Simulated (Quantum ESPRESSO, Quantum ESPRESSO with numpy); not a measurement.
# TlCl: band edges, effective masses and transport, part 5 of 5

Wanted: the gap, valleys, effective masses and constant-relaxation-time transport of TlCl.

Quantum ESPRESSO 7.5; DFT LDA, scalar-relativistic, plane waves, PseudoDojo norm-conserving pseudopotentials.

So far. Step 6 (Bands along a path): The path shows a direct gap of 1.73 eV (valence top at L, conduction bottom at L). Step 7 (Curvature at the band edges): The refined gap is 1.730 eV, within a few meV of the value on the ground-state mesh. Spin–orbit coupling is left out, and with these heavy atoms it can move the edges and change the masses.

### Step 8. Boltzmann transport at constant relaxation time

Boltzmann transport with one relaxation time: doping only moves the chemical potential, and τ drops out of the Seebeck and Hall coefficients.

This step: DFT LDA, scalar-relativistic, plane waves, PseudoDojo norm-conserving pseudopotentials (Quantum ESPRESSO with numpy post-processing).

Numbers from this step:

| Item | Value |
| --- | --- |
| hole density-of-states mass at 300 K | 0.913 m_e, all valleys |
| electron density-of-states mass at 300 K | 0.754 m_e, all valleys; rough where light |
| gap used | 1.730 eV |

Rigid bands, constant relaxation time; rows that the mesh does not resolve are left out; x, y and z agree. Transport, by row, the first 40 of 48 rows:

```tsv
T (K)	doping (cm^-3, + holes)	mu - E_VBM (eV)	S x (uV/K)	sigma/tau x (1/(Ω m s))	kappa_e/tau x (W/(m K s))	S² sigma/tau x (W/(m K² s))	R_H, B along z (cm³/C)	Lorenz number (1e-8 V²/K²)	conductivity mass (m_e)	minority/majority carriers	mean S with tau ~ 1/DOS (uV/K)
300	-1.00e21	2.135	-26.6	6.89e19	4.99e14	4.88e10	-0.0059	2.41	0.409	3.00e-38	-9.7
300	-3.00e20	1.927	-53.2	2.41e19	1.68e14	6.84e10	-0.0203	2.32	0.35	3.10e-34	-28.9
300	-1.00e20	1.824	-100.4	8.68e18	5.57e13	8.74e10	-0.0612	2.14	0.325	5.00e-32	-66.1
300	-3.00e19	1.761	-178	2.70e18	1.60e13	8.55e10	-0.204	1.97	0.313	1.90e-30	-135.3
300	-1.00e19	1.722	-263.4	9.12e17	5.18e12	6.33e10	-0.613	1.89	0.309	2.60e-29	-216.8
300	-3.00e18	1.687	-363.7	2.75e17	1.53e12	3.64e10	-2.04	1.86	0.307	3.30e-28	-315.4
300	-1.00e18	1.658	-457.4	9.18e16	5.09e11	1.92e10	-6.13	1.85	0.307	3.10e-27	-408.5
300	-1.00e17	1.598	-655.4	9.19e15	5.09e10	3.95e9	-61.3	1.85	0.307	3.10e-25	-606.2
300	1.00e17	0.1393	678.6	7.44e15	4.09e10	3.43e9	62.2	1.83	0.379	3.10e-25	627.5
300	1.00e18	0.0794	480.6	7.44e16	4.10e11	1.72e10	6.22	1.84	0.379	3.10e-27	429.6
300	3.00e18	0.0502	386.7	2.23e17	1.23e12	3.33e10	2.07	1.84	0.379	3.30e-28	336.1
300	1.00e19	0.0163	285.6	7.39e17	4.14e12	6.03e10	0.621	1.87	0.381	2.70e-29	236.3
300	3.00e19	-0.0197	198.2	2.19e18	1.27e13	8.59e10	0.207	1.93	0.387	2.20e-30	151.8
300	1.00e20	-0.0753	116.1	6.97e18	4.38e13	9.41e10	0.0619	2.09	0.404	7.80e-32	75.6
300	3.00e20	-0.1603	64	1.90e19	1.30e14	7.81e10	0.0203	2.28	0.444	9.70e-34	31.8
300	1.00e21	-0.3218	34.1	5.22e19	3.77e14	6.05e10	0.00568	2.41	0.54	5.60e-37	7.3
600	-1.00e21	2.127	-53.2	6.81e19	9.55e14	1.93e11	-0.00589	2.34	0.414	9.10e-20	-21.2
600	-3.00e20	1.914	-101.3	2.35e19	3.02e14	2.42e11	-0.0203	2.14	0.359	1.90e-17	-61
600	-1.00e20	1.8	-170.2	8.33e18	9.87e13	2.41e11	-0.0613	1.98	0.338	5.10e-16	-123.4
600	-3.00e19	1.714	-262.7	2.56e18	2.90e13	1.77e11	-0.204	1.88	0.33	8.90e-15	-212
600	-1.00e19	1.651	-353.8	8.61e17	9.58e12	1.08e11	-0.614	1.85	0.327	9.10e-14	-301.7
600	-3.00e18	1.586	-456.3	2.59e17	2.86e12	5.39e10	-2.05	1.84	0.326	1.10e-12	-403.6
600	-1.00e18	1.529	-550.6	8.64e16	9.53e11	2.62e10	-6.14	1.84	0.326	9.70e-12	-497.8
600	-1.00e17	1.409	-748.8	8.65e15	9.53e10	4.85e9	-61.4	1.84	0.326	9.70e-10	-696
600	1.00e17	0.3365	774.5	6.79e15	7.53e10	4.07e9	62.1	1.85	0.415	9.70e-10	716.1
600	1.00e18	0.2172	576.2	6.78e16	7.53e11	2.25e10	6.21	1.85	0.415	9.70e-12	517.8
600	3.00e18	0.1599	481.8	2.03e17	2.26e12	4.72e10	2.07	1.85	0.416	1.10e-12	423.5
600	1.00e19	0.0959	379.1	6.76e17	7.55e12	9.71e10	0.62	1.86	0.417	9.30e-14	321.1
600	3.00e19	0.0342	287.3	2.01e18	2.27e13	1.66e11	0.207	1.89	0.421	9.40e-15	230
600	1.00e20	-0.0445	193	6.50e18	7.66e13	2.42e11	0.0617	1.97	0.434	6.20e-16	137.5
600	3.00e20	-0.1424	121	1.81e19	2.31e14	2.65e11	0.0202	2.12	0.467	3.10e-17	68.5
600	1.00e21	-0.309	69.8	5.08e19	7.23e14	2.48e11	0.00562	2.37	0.554	3.70e-19	18.7
900	-1.00e21	2.114	-79.2	6.68e19	1.36e15	4.19e11	-0.00587	2.26	0.422	2.00e-13	-34.6
900	-3.00e20	1.891	-141.5	2.27e19	4.18e14	4.55e11	-0.0202	2.05	0.372	1.20e-11	-91.2
900	-1.00e20	1.759	-219.6	7.95e18	1.38e14	3.83e11	-0.0612	1.92	0.354	1.90e-10	-165.7
900	-3.00e19	1.648	-316.7	2.43e18	4.09e13	2.44e11	-0.204	1.87	0.348	2.60e-9	-260.8
900	-1.00e19	1.558	-409.3	8.16e17	1.36e13	1.37e11	-0.613	1.85	0.346	2.50e-8	-352.9
900	-3.00e18	1.462	-512.4	2.45e17	4.07e12	6.44e10	-2.04	1.85	0.345	2.90e-7	-455.7
900	-1.00e18	1.377	-606.8	8.18e16	1.36e12	3.01e10	-6.13	1.84	0.345	2.60e-6	-550.1
900	-1.00e17	1.198	-804.7	8.18e15	1.44e11	5.30e9	-61.3	1.95	0.344	2.60e-4	-748
```

Mean of the diagonal. The Seebeck coefficient by p-type doping:

```tsv
p-type doping (cm^-3)	300 K (μV/K)	600 K (μV/K)	900 K (μV/K)
1.0e17	679	774	835
1.0e18	481	576	638
3.0e18	387	482	543
1.0e19	286	379	440
3.0e19	198	287	347
1.0e20	116	193	249
3.0e20	64	121	170
1.0e21	34.1	69.8	106
```

The density of states by energy, zero at the valence-band maximum; read off at these points:

```tsv
energy (eV)	density of states (states/eV/cell)
-1.40	1.15
-1.20	1.72
-1.00	1.60
-0.80	1.36
-0.60	1.18
-0.40	0.493
-0.20	0.204
0.00	0.009
0.20	0
0.40	0
0.60	0
0.80	0
1.00	0
1.20	0
1.40	0
1.60	0
1.80	0.083
2.00	0.185
2.20	0.315
2.40	0.427
2.60	0.626
2.80	1.01
3.00	0.99
3.16	1.08
3.20	1.01
```

Settings: bands on 18×18×18 points, 1247 star functions (5 a point), sums on 108×108×108; no shift of the gap.

The thermal density-of-states mass of electrons, 0.75 mₑ, agrees with 0.74 mₑ from the curvature and the valley count.

### Step 9. Summary of results

* gap: 1.730 eV, direct
* valence-band maximum: L
* conduction-band minimum: L
* electron masses (mₑ): 0.228, 0.334, 0.334
* electron valleys: 4
* hole masses (mₑ): 0.302, 0.372, 0.372
* hole valleys: 4
* Seebeck coefficient at 300 K, n-type 1e19 cm⁻³ (x, y, z): -263, -263, -263 µV/K
* Seebeck coefficient at 300 K, p-type 1e19 cm⁻³ (x, y, z): 286, 286, 286 µV/K

**Reading.** TlCl has a direct gap of 1.73 eV at this level, from L to L, with conductivity masses of 0.29 mₑ (from the curvature) for electrons and 0.34 mₑ for holes. At 1e20 cm⁻³ and 300 K the power factor over τ is about equal for electrons and holes. Between 1e17 and 1e18 cm⁻³ the Seebeck coefficient of holes falls by 198 µV/K, the (k/e) ln 10 = 198 µV/K a decade of a non-degenerate gas. The Lorenz number goes from 1.83 there (1.86 for one parabolic band at constant τ) to 2.41 at 1e21 cm⁻³, near the degenerate limit of 2.44, in 1e-8 V²/K². Semilocal functionals usually give gaps that are too small, and light masses that are too light along with them. Spin–orbit coupling is left out, which can shift and split bands of the heavier elements.

Measured cost of this study's runs, whether or not they are used above (Quantum ESPRESSO's pw.x, LDA, TlCl, 2 atoms, cutoff 62 Ry), all on 4 MPI ranks of Arm Neoverse V2, shared host:

| run | k-mesh | dense mesh | runs | wall time |
| --- | --- | --- | --- | --- |
| SCF | 6×6×6 | – | 2 | 3.4 to 4.1 s each |
| cell relaxation | 6×6×6 | – | 1 | 25 s |
| states at fixed density | 18×18×18 | 18×18×18 | 1 | 31 s |
| bands at fixed density | – | – | 2 | 9.1 to 18 s each |

Each time is that of one step. Some steps read the files of earlier runs, which need not all be listed here.

[Launcher and loader lines and one remark on files are left out of these logs.]

[Logs are printed without paths, hosts, clocks, repeated set-up lines and the standing remarks that a program may print on its own settings, such as how far it seeks lower states.]

[Hosts, paths, dates, database ids (printed as entryN), source tags and the programs' standing remarks are cut or masked in the printed files.]
